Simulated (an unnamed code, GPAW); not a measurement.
RbS3Br (R3m):

```
CELL_PARAMETERS angstrom
3.78722 2.18655 3.53780
-3.78722 2.18655 3.53780
0.00000 -4.37310 3.53780
ATOMIC_POSITIONS crystal
Rb 0.05152 0.05152 0.05152
Br 0.36711 0.36711 0.36711
S 0.93483 0.65382 0.65382
S 0.65382 0.65382 0.93483
S 0.65382 0.93483 0.65382
```

Q: How large are the leading components of χ(2) far below the gap, by density functional theory with PBE, without spin-orbit coupling?

A: By program:

```
component  GPAW, PBE, without local fields, mesh 4×4×4 (pm/V)  unnamed, PBE, with local fields (pm/V)
      xxy                                               165.9                                  153.2
      xxz                                                34.0                                   24.0
      yyy                                                   -                                  153.2
      yyz                                                   -                                   24.0
      zxx                                                32.5                                      -
      zzz                                                13.7                                    5.5
```

Sizes are given without sign; a dash marks a component that a run didn't give. The space group R3m has no centre of inversion. The columns differ in physics, since local fields as a rule lower χ(2), and sums over mesh points converge slowly, so differences of tens of per cent are common.

Note: cells built here by substitution need not match a known phase.

Measured cost of this study's runs, whether or not they are used above (PBE, RbS3Br, 5 atoms), on shared hosts:

| program | run | k-mesh | cutoff | hardware | wall time |
| --- | --- | --- | --- | --- | --- |
| unnamed code | cell relaxation | 4×4×4 | 420 eV | 1 thread of Arm Neoverse V2 | 86 s |
| unnamed code | cell relaxation | 4×4×4 | 420 eV | 2 threads of Arm Neoverse V1 | 63 s |
| unnamed code | SCF and bands | 4×4×4 | 420 eV | 2 threads of AMD EPYC 9R45 (Zen 5) | 2.9 s |
| unnamed code | dielectric response | 4×4×4 | 420 eV | 2 threads of AMD EPYC 9R45 (Zen 5) | 81 s |

Each time is that of one step. Some steps read the files of earlier runs, which need not all be listed here.

[Logs are printed without paths, hosts, clocks, repeated set-up lines and the standing remarks that a program may print on its own settings, such as how far it seeks lower states.]
